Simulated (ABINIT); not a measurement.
Two runs on CsBH4 (F-43m).

Symmetry: F-43m, No. 216, cubic system. The conventional cell has a = 7.332 Å, b = 7.332 Å, c = 7.332 Å, α = 90.00°, β = 90.00°, γ = 90.00°. Cs has 12 H at 3.12 Å and 6 B at 3.67 Å nearest. B has 4 H at 1.23 Å and 6 Cs at 3.67 Å nearest. Nearest to H lie 1 B at 1.23 Å and 3 H at 2.00 Å and 3 Cs at 3.12 Å. Farther neighbours are not listed.

```xyz
6
Lattice="0.0000 3.6660 3.6660 3.6660 0.0000 3.6660 3.6660 3.6660 0.0000" Properties=species:S:1:pos:R:3 pbc="T T T"
Cs    0.0000    0.0000    0.0000
B     3.6660    3.6660    3.6660
H     4.3744    4.3744    4.3744
H     4.3744    2.9576    2.9576
H     2.9576    2.9576    4.3744
H     2.9576    4.3744    2.9576
```

The cell and positions are those that the Materials Project relaxed with its own functionals (PBE, PBE+U or r2SCAN), kept fixed. Spin-orbit coupling is left out unless a run names it.

The first (ABINIT, G0W0 on LDA, norm-conserving files, 2×2×2 mesh, 73 bands, screening to 106.1 eV, Godby-Needs plasmon pole) moved the gap on the mesh from 5.30 eV to 7.99 eV.

What gap does the second give (ABINIT, evGW0 on LDA, norm-conserving files, 2×2×2 mesh, 73 bands, screening to 106.1 eV, Godby-Needs plasmon pole, carried to self-consistency)?

8.34 eV, that is +0.35 eV from the first. Updating the levels in G widens the gap a little.

The 2×2×2 mesh is coarse for this cell, which bears on the long-range parts of exchange and screening.

The many-body steps are scalar-relativistic: spin-orbit coupling is not in them.

Wall times in the study that this comes from, which may hold more runs than are used here (ABINIT, LDA, CsBH4, 6 atoms, cutoff 34 Ha), all on 4 MPI ranks of Arm Neoverse V1, shared host:

| run | k-mesh | bands | screening cutoff | frequencies | runs | wall time |
| --- | --- | --- | --- | --- | --- | --- |
| SCF | 6×6×6 | – | – | – | 1 | 23 s |
| states at fixed density | 2×2×2 | 79 | – | – | 1 | 17 s |
| screening | 2×2×2 | 73 | 3.9 Ha | plasmon pole | 1 | 5.4 s |
| G0W0 self-energy | 2×2×2 | 73 | 3.9 Ha | plasmon pole | 1 | 5.8 s |
| evGW0 self-energy, one cycle | 2×2×2 | 73 | 3.9 Ha | plasmon pole | 3 | 13 s each |

Each time is that of one step. Some steps read the files of earlier runs, which need not all be listed here.

[Paths, hosts, dates, memory and timing lines, banners, echoed tables and standing remarks are left out of the program output.]

[Logs are printed without paths, hosts, clocks, repeated set-up lines and the standing remarks that a program may print on its own settings, such as how far it seeks lower states.]

[Runs of the session that timed out or met a known fault of the program may be left out.]

[Hosts, paths, dates, database ids (printed as entryN), source tags and the programs' standing remarks are cut or masked in the printed files.]

[G0W0 gaps are taken among the corrected bands and points alone; a level outside them can change the order at an edge.]

[Where the unnamed code stands beside ABINIT at settings called matched, ABINIT's density can come from a denser mesh and the files from another edition; pairs whose starting gaps differed by over 0.03 eV were left out, so agreement reads better than it is.]
